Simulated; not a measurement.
# Zr_Ta (0) in a 24-atom cell of TaAlO4 (C2/m), part 2 of 2

Wanted: the geometry of Zr_Ta at charge 0 in TaAlO4 (C2/m), and the states that it brings. We take a cell of 24 host atoms with 1 Ta taken out and 1 Zr put in.

Plane-wave PAW DFT, PBEsol; relaxation and single points of a defect supercell.

So far: Starting point; Relaxation, PBEsol.

## (3) Single point on the relaxed structure

Level of this step: plane-wave PAW DFT, PBEsol; single point of a neutral defect supercell on the structure relaxed with PBEsol; PAW set soft_1.

The relaxed structure is kept and the sampling changed to a 2×2×2 shifted mesh. This run also reports how far each state near the gap is spread, and the spin density at the nuclei.

The sampling is now a 2×2×2 shifted mesh.

q0_M1.point/input.yaml

```yaml
crystal:
  checkpoint: "../q0_M1.relax.run"
  host: checkpoint
basis:
  ecutwfc: 420
  xc_grid: 2
hamiltonian:
  xc: pbesol
  pseudopotentials: { kind: paw, paw: { folder: soft_1 }, xc_functional: pbe }
kpoints:
  mp_grid: { grid: [2, 2, 2], shift: [0.5, 0.5, 0.5] }
magnetization:
  spin_polarized: true
  initial_magnetization: 1
  spin_locking: { lock_magnetization: hard }
scf:
  occupations: { method: fermi_dirac, width: 0.01 }
  max_iter: 60
output:
  forces: true
  eigenvalues: true
  charged_corrections:
    epsilon: [[3.73, 0.0, 0.13], [0.0, 4.07, 0.0], [0.13, 0.0, 3.92]]
    static_epsilon: [[10.35, 0.0, 1.0], [0.0, 13.87, 0.0], [1.0, 0.0, 10.21]]
    defect_position: [0.552922, 0.211689, 0.23172]
  eigenstates: { localisation: true }
  populations: true
  efg: {}
  band_densities: [{ bands: [v1, v1] }, { bands: [c1, c1] }]
  write_density: true
  write_potential: true
  volumetric_format: npy
  elf: true
checkpoint:
  read: "../q0_M1.relax.run"
  write: "../q0_M1.point.run"
  compress: false
  write_wavefunctions: false
  write_every: 100000
```

On the command line:

```console
> dft run input.yaml --threads 4 --pin off --max-ram 15073MiB --backend cpu --events-out ev --progress --plain --runs-dir out
```

Numbers of over 12 decimals in the logs are rounded to 6 here.

Log:

```text
[...]
crystal.checkpoint: the structure is that of <dir>, a `relax` run, at its step 10: its result, under pbesol at a charge of 0 e; 24 atoms read, 0 with a starting moment; crystal.structure_sha256 for this input is
Zr, Ta: output.efg is read without spin–orbit coupling, which moves field gradients at and beside such atoms by some per cent and up to a factor of two; PAW files take it under magnetization.noncollinear and magnetization.spin_orbit
[...]
Crystal: 24 atoms, lattice volume = 282.471 Å³
Basis set: ecut = 420 eV, 5547 PW (Γ), exchange–correlation on 108×90×90 points (8 copies of the dense FFT grid, shifted against one another)
Bands: 104, of which v1, the nominal top of the filled ones, is band 80 counted from 1 (79 counted from 0)
Symmetry: 1 space group operations
[...]
k-points: 4 of 8 (time reversal used)
[...]
Stability of the state it starts from, as read at its close in the collinear treatment: not read negative (Ritz values of 1 − χ₀K, real part plus size of imaginary part, from 1.1 to 1.2, by its mixing steps under no symmetry); [...]
Starting moments: Σ|m| = 1 μB on 24 of 24 sites; this step starts from the density that it was given
[...]
iter 1 solved again at ethr=1.11e-5 eV; its pass at ethr=3.10e-3 eV (dr2=1.76e-2 eV) is discarded
[...]
SCF iter  12: F=-44652.073135 eV  HF=-44652.073135 eV  |F-HF|=8.95e-9  |Δ(HF+E_count)|=   5.70e-8  Δρ=1.88e-6 (↑1.32e-6 ↓1.88e-6)  dr2=2.50e-8  dr2_m=7.77e-10  M=1.000 μB ∫|m|=1.138 μB  ethr=2.05e-11  ⟨swp⟩=9.2  Hψ=5065  notcnv=0
SCF 1 converged in 12 iterations: F = -44652.073135 eV  dr2 = 2.50e-8
[...]
SCF converged after 12 iterations
[...]
Magnetization: 1.0000 μB (80.0000 up, 79.0000 down)
Absolute magnetization: 1.1385 μB (∫|ρ↑−ρ↓|, with the PAW one-centre terms)
[...]
Per-site moments (μB) at R_I (Å): [(-0.0027385, 0.750925), (-0.00496983, 0.750544), (-0.000134287, 0.740565), [... 21 left out ...]
Free energy (F): -44652.073135 eV
[...]
Internal energy: -44652.073084 eV  (E = F + TS)
E sigma→0 (E₀):  -44652.073109 eV
Entropy (-TS):   -0.000051 eV (-0.002 meV/atom)
Fermi energy:    6.524536 (↑ 8.715386, ↓ 6.524535) eV
[...]
--- Forces (eV/Å), atoms counted from 1 ---
  atom   1  Ta    -0.07692578    -0.07860209     0.03842925
  atom   2  Ta     0.07787557    -0.01489948     0.05628337
  atom   3  Al     0.01801754    -0.01120742     0.01018514
  [... 2 atoms left out ...]
  atom   6  O     -0.08444102     0.11211360    -0.04712268
  atom   7  O      0.00754441     0.07534503    -0.06458768
  [... 6 atoms left out ...]
  atom  14  Zr     0.10907893     0.00004050     0.00170054
  atom  15  Al     0.01574862     0.00678038    -0.05637687
  atom  16  Al    -0.06703601     0.02386730    -0.01115276
  [... 1 atom left out ...]
  atom  18  O     -0.05896670     0.06385782     0.00841548
  [... 1 atom left out ...]
  atom  20  O      0.03594551    -0.06741469    -0.01035146
  atom  21  O      0.02917838    -0.01791807     0.00417244
  [... 1 atom left out ...]
  atom  23  O      0.02218011    -0.00229791     0.07407933
  [... 1 atom left out ...]
  max |Σ_I F_I| component: 2.70e-5 eV/Å
--- PAW observables at the nuclei: V_zz in 10²¹ V/m², potentials from the cell's mean, atoms counted from 1 ---
  [... 4 lines on atoms farther from the defect left out ...]
  atom   3  Al V_zz =    -1.326998   η = 0.2335   by run symmetry: allowed
            electrostatic potential = -1230.841512 V   contact ρ = 10081.675480 e/Å³   contact ρ_s (e/Å³): all electrons -0.059245, valence -0.059245
  [... 4 lines on atoms farther from the defect left out ...]
  atom   6  O  V_zz =    +1.323622   η = 0.2799   by run symmetry: allowed
[...]
atom   7  O  V_zz =    -1.517645   η = 0.9837   by run symmetry: allowed
[...]
atom  14  Zr V_zz =    +4.670180   η = 0.8127   by run symmetry: allowed
[...]
atom  15  Al V_zz =    +0.745555   η = 0.5303   by run symmetry: allowed
[...]
atom  16  Al V_zz =    -2.517436   η = 0.0885   by run symmetry: allowed
[...]
atom  18  O  V_zz =    +1.443573   η = 0.3398   by run symmetry: allowed
[...]
atom  20  O  V_zz =    -2.553413   η = 0.9251   by run symmetry: allowed
[...]
atom  21  O  V_zz =    +9.031592   η = 0.2649   by run symmetry: allowed
[...]
atom  23  O  V_zz =    +2.260679   η = 0.5485   by run symmetry: allowed
[...]
--- Band table (eV; the first three rows and the last of 8) ---
[...]
[... further k-points left out ...]
--- Löwdin populations: 24 sites ---
  site symbol       q [e]    m [muB]
     0     Ta     11.3118    -0.0117
     1     Ta     11.3197    -0.0196
     2     Al      1.8149    -0.0046
  [... 2 atoms left out ...]
     5      O      6.6183     0.0834
     6      O      6.6843     0.0465
  [... 6 atoms left out ...]
    13     Zr     10.5134    -0.0286
    14     Al      1.8155    -0.0023
    15     Al      1.8236    -0.0130
  [... 1 atom left out ...]
    17      O      6.6230     0.0723
  [... 1 atom left out ...]
    19      O      6.6334     0.0079
    20      O      6.5512     0.3923
  [... 1 atom left out ...]
    22      O      6.7634     0.0305
  [... 1 atom left out ...]
  spilling = 0.005643 (of n_electrons = 159.000000)
--- Band densities, each state counted as filled ---
  window                                       electrons  max residual (eV)  cut levels
  bands: [v1, v1]                    1.000000 + 1.000000             2.4e-5           0
  bands: [c1, c1]                    1.000000 + 1.000000             8.8e-5           0
```

It took 22 s on 4 threads of Arm Neoverse V1, shared host; peak memory 1 GiB; 83 s of CPU time.

Under PBEsol at a 2×2×2 shifted mesh the largest force component on this structure is 0.14 eV/Å, so it isn't at rest in these settings.

States next to the filling edge at the first k-point, on the run's own zero (eigenstates.tsv). The participation number counts the atoms that a state is spread over, of 24; bands count from 0.

| spin | band | energy (eV) | occupation | participation | largest share on | share |
| --- | --- | --- | --- | --- | --- | --- |
| down | 73 | 5.867 | 1.00 | 11.5 | O9 | 0.19 |
| down | 74 | 5.974 | 1.00 | 13.3 | O7 | 0.17 |
| down | 75 | 6.061 | 1.00 | 10.9 | O23 | 0.18 |
| down | 76 | 6.171 | 1.00 | 10.5 | O21 | 0.17 |
| down | 77 | 6.216 | 1.00 | 11.0 | O21 | 0.16 |
| down | 78 | 6.337 | 1.00 | 5.4 | O21 | 0.39 |
| down | 79 | 6.607 | 0.00 | 6.5 | O21 | 0.33 |
| down | 80 | 11.078 | 0.00 | 7.3 | Ta13 | 0.25 |
| down | 81 | 11.165 | 0.00 | 7.3 | Ta13 | 0.26 |
| down | 82 | 11.562 | 0.00 | 8.1 | Ta2 | 0.28 |
| down | 83 | 11.656 | 0.00 | 7.1 | Ta2 | 0.31 |
| up | 74 | 5.867 | 1.00 | 15.7 | O10 | 0.09 |
| up | 75 | 5.921 | 1.00 | 10.8 | O7 | 0.21 |
| up | 76 | 6.013 | 1.00 | 11.3 | O21 | 0.17 |
| up | 77 | 6.067 | 1.00 | 13.2 | O21 | 0.16 |
| up | 78 | 6.130 | 1.00 | 10.0 | O10 | 0.16 |
| up | 79 | 6.326 | 1.00 | 12.5 | O17 | 0.14 |
| up | 80 | 11.070 | 0.00 | 7.4 | Ta13 | 0.25 |
| up | 81 | 11.159 | 0.00 | 7.3 | Ta13 | 0.26 |
| up | 82 | 11.532 | 0.00 | 8.2 | Ta2 | 0.28 |
| up | 83 | 11.647 | 0.00 | 7.0 | Ta2 | 0.31 |
| up | 84 | 11.869 | 0.00 | 6.8 | Ta2 | 0.27 |

Under PBEsol at the first k-point of a 2×2×2 shifted mesh, the highest filled state is spin down, spread over 5 of 24 atoms, and the lowest empty one, 0.27 eV above it, is spin down, spread over 6 of 24 atoms.

Valence electrons by atom (Löwdin), nearest atoms first, with the excess over far atoms of the same element, which can also hold differences between inequivalent host sites (the log counts sites from 0):

| atom | distance from the centre (Å) | electrons | excess |
| --- | --- | --- | --- |
| Zr14 | 0.04 | 10.513 | - |
| O21 | 1.92 | 6.551 | -0.106 |
| O6 | 2.01 | 6.618 | -0.039 |
| O7 | 2.01 | 6.684 | 0.027 |
| O18 | 2.02 | 6.623 | -0.035 |
| O23 | 2.20 | 6.763 | 0.106 |
| O20 | 2.26 | 6.633 | -0.024 |
| Al3 | 3.10 | 1.815 | -0.006 |

The largest moments in the atoms' spheres: O21 0.30, O12 0.16, O6 0.07, O9 0.06, O18 0.06, O24 0.05 μB.

Contact couplings A = (2/3) μ0 ge μB gN μN ρs / (2S h), for each element's most abundant magnetic isotope:

| atom | isotope | distance from the centre (Å) | contact spin density (e/Å³) | A (MHz) |
| --- | --- | --- | --- | --- |
| Al16 | 27Al | 3.15 | -0.110 | -19.1 |
| Ta2 | 181Ta | 3.78 | -0.182 | -14.6 |
| Ta1 | 181Ta | 3.28 | -0.154 | -12.4 |
| O12 | 17O | 3.82 | 0.119 | -10.7 |
| Al3 | 27Al | 3.10 | -0.0592 | -10.2 |
| O21 | 17O | 1.92 | 0.113 | -10.2 |
| Al4 | 27Al | 4.94 | -0.0542 | -9.4 |
| Ta13 | 181Ta | 4.52 | -0.106 | -8.5 |
| Al15 | 27Al | 3.12 | -0.0357 | -6.2 |
| O24 | 17O | 3.79 | 0.0510 | -4.6 |

Spin density in the ab plane at fractional z = 0.232, through the centre, with atoms of Ta and Al and O and Zr within 0.45 Å of it.

Ten even steps from '0' (0.00 e/Å³) to '9' (0.10 e/Å³), each cell a mean:
```
000000000010000000000
000000000010000000000
000000000000000000000
000000000000000000000
000000000000000000000
000000000000000000000
001100000000000000000
001100000000000000000
000000000000000000000
000000000000000000000
000000131000000002200
000000991000000029500
000000530000000014100
000000000000000000000
000000000000000000000
000000000000000000000
000000000000000000000
```
Columns run along a (7.6 Å), rows up along b (6.4 Å). Atoms in or near the plane, at fractional coordinates: Ta at (0.05, 0.21), Al at (0.40, 0.60), O at (0.32, 0.29), Zr at (0.55, 0.21), Al at (0.90, 0.60), O at (0.83, 0.30).

ELF of down spins in the ab plane at fractional z = 0.232, through the centre, with atoms of Ta and Al and O and Zr within 0.45 Å of it. It is the smooth field of the valence electrons, not physical close to the nuclei.

Ten even steps from '_' (0.01) to '@' (0.81), each cell a mean:
```
@@@@##::______--**%%@@%%##==______::**%%@@
@@%%++..____..++%%@@@@@@**--______--##@@@@
%%++::______..==##%%%%##--________::**%%@@
==::____..____::++**++--..__....__..--++**
....--++++--......::....::==++==::........
..++%%@@%%**::________--**%%@@%%++..______
==%%@@@@@@%%--______..##@@@@@@@@**..______
++%%@@@@@@**::______--##@@@@@@%%==______..
--##@@@@**::::++++::::**@@@@%%==..--++==..
..--++==::--##@@@@++..::====::..++@@@@%%--
..--==::::%%@@@@@@**..::==--..--@@@@@@@@==
**%%%%++==@@**##@@++==%%@@%%--**@@**##@@==
##==##**++@@%%@@##==%%****%%==**@@%%@@**++
**--%%**--@@@@%%==**@@==**@@--++@@@@##--%%
%%%%##::::****--..##@@%%@@##..--##**::::%%
++==::____::..____--****==..__..::..__..--
**++==..________..::----::..________::==++
```
Columns run along a (7.6 Å), rows up along b (6.4 Å). Atoms in or near the plane, at fractional coordinates: Ta at (0.05, 0.21), Al at (0.40, 0.60), O at (0.32, 0.29), Zr at (0.55, 0.21), Al at (0.90, 0.60), O at (0.83, 0.30).

Electrostatic potential energy in the ab plane at fractional z = 0.232, through the centre, with atoms of Ta and Al and O and Zr within 0.45 Å of it. With pseudopotentials it is smooth inside the atoms' cores, unlike the true potential.

Ten even steps from '_' (-49 eV) to '@' (13 eV), each cell a mean:
```
**%%@@@@@@@@@@@@@@@@%%@@@@@@@@@@@@@@@@@@##
##@@@@@@@@@@@@@@@@%%##@@@@@@@@@@@@@@@@%%**
%%@@@@@@@@@@@@@@@@%%%%@@@@@@@@@@@@@@@@%%%%
%%@@@@@@@@@@@@@@%%%%%%@@@@@@@@@@@@@@%%%%%%
##@@@@@@@@@@@@####**##%%@@@@@@@@@@%%##****
##%%@@@@@@@@%%##%%%%**%%@@@@@@@@%%####%%##
##%%##**%%%%####@@%%**%%%%**##%%%%**%%@@##
%%%%**++%%%%##########%%##++**%%%%**####**
@@%%##%%@@%%%%######%%@@%%%%%%@@%%######%%
@@%%%%%%@@@@%%##%%@@@@@@%%%%@@@@@@%%##%%@@
##****##%%##==--++%%%%##****%%%%##==--**%%
--..::==##==::::==##++::..--**##==::::++**
______--##==----****..____..++##==--==**==
______==####**####==______..**%%######**::
__..--**%%@@@@@@##==..__..==##@@@@@@%%**--
==++##%%@@@@@@@@%%**====++##@@@@@@@@%%##**
##%%@@@@@@@@@@@@@@%%%%%%%%@@@@@@@@@@@@%%%%
```
Columns run along a (7.6 Å; values clipped at the 3rd and 97th percentile), rows up along b (6.4 Å). Atoms in or near the plane, at fractional coordinates: Ta at (0.05, 0.21), Al at (0.40, 0.60), O at (0.32, 0.29), Zr at (0.55, 0.21), Al at (0.90, 0.60), O at (0.83, 0.30).

## (4) A series in cutoff

q0_M1.s0/input.yaml, as its differences from q0_M1.point/input.yaml of step 3:

```diff
@@ -4,3 +4,3 @@
 basis:
-  ecutwfc: 420
+  ecutwfc: 200
   xc_grid: 2
@@ -25,13 +25,4 @@
     defect_position: [0.552922, 0.211689, 0.23172]
-  eigenstates: { localisation: true }
-  populations: true
-  efg: {}
-  band_densities: [{ bands: [v1, v1] }, { bands: [c1, c1] }]
-  write_density: true
-  write_potential: true
-  volumetric_format: npy
-  elf: true
 checkpoint:
-  read: "../q0_M1.relax.run"
-  write: "../q0_M1.point.run"
+  write: "../q0_M1.s0.run"
   compress: false
```

Single points on the same structure, on Arm Neoverse V1, shared host:

| setting | threads | energy less the last (eV) | largest force (eV/Å) | SCF cycles | time | peak memory (GiB) |
| --- | --- | --- | --- | --- | --- | --- |
| 200 | 4 | 95.3512 | 1.172 | 15 | 8.1 s | 0.51 |
| 250 | 4 | 23.7834 | 0.291 | 16 | 10 s | 0.61 |
| 380 | 4 | 0.3319 | 0.138 | 14 | 16 s | 0.87 |
| 460 | 4 | 0.0130 | 0.137 | 15 | 23 s | 1.0 |
| 520 | 4 | 0.0064 | 0.137 | 14 | 24 s | 1.1 |
| 600 | 4 | 0.0000 | 0.138 | 14 | 31 s | 1.4 |

From the caveats of place-levels on the PBEsol run of this state at a 2×2×2 shifted mesh, each cut to its opening words:

- charge 0 (1 μB): its alignment with the host at atomic sites is doubtful: the mean over the far sites moves by -0.0622 eV from their farther parts to their nearer, more than [...]

## (5) What came out

```yaml
charge: 0
total_moment: 1.00 μB, locked in the input
energy_gained_in_the_first_finished_relaxation_of_this_state_as_set_up: 1.11 eV, from the randomly displaced start
largest_displacement_from_the_ideal_sites: 0.15 Å
neighbours_of_zr14: O 1.93, O 1.98, O 2.02, O 2.02, O 2.23, O 2.25 Å
move_of_zr14_off_its_site: 0.05 Å
highest_filled_state_at_the_first_k_point: spin down, spread over 5 of 24 atoms
lowest_empty_state_at_the_first_k_point: 0.27 eV above it, spin down, spread over 6 of 24 atoms
largest_moment_in_an_atom_s_sphere: 0.30 μB on O21
largest_contact_hyperfine_coupling: -19.1 MHz (27Al, Al16)
```

At charge 0 the cell relaxes by 1.11 eV from its start (a figure that depends in part on that start) in its first finished relaxation; after the last one (PBEsol) atoms stand up to 0.15 Å from the ideal sites; at the first k-point the highest filled state is spread over 5 of 24 atoms and the lowest empty one lies 0.27 eV above it. place-levels (PBEsol) holds charge 0 at 1 μB, and puts (0/−1) at 0.28 eV above the valence top, with a gap of 4.12 eV. The energy fell by 1.106 eV from the randomly displaced start; against the sites as typed, O7 ends farthest off, by 0.15 Å, once the mean shift is taken out. What this leaves open: the images are only 6.4 Å apart; PBEsol makes the gap too small and tends to spread out bound carriers; spin–orbit coupling, which can matter with heavy atoms, is left out; force components of up to 0.14 eV/Å remain in a run at the final settings.

[Logs are printed without paths, hosts, clocks, repeated set-up lines and the standing remarks that a program may print on its own settings, such as how far it seeks lower states.]

[Hosts, paths, dates, database ids (printed as entryN), source tags and the programs' standing remarks are cut or masked in the printed files.]

[A defect's name tells the site on which it was built; relaxed atoms can leave that site.]

[For some hosts the program warned that the k-mesh of the response run may be too coarse for force constants and the static dielectric constant; such warnings are not shown here.]
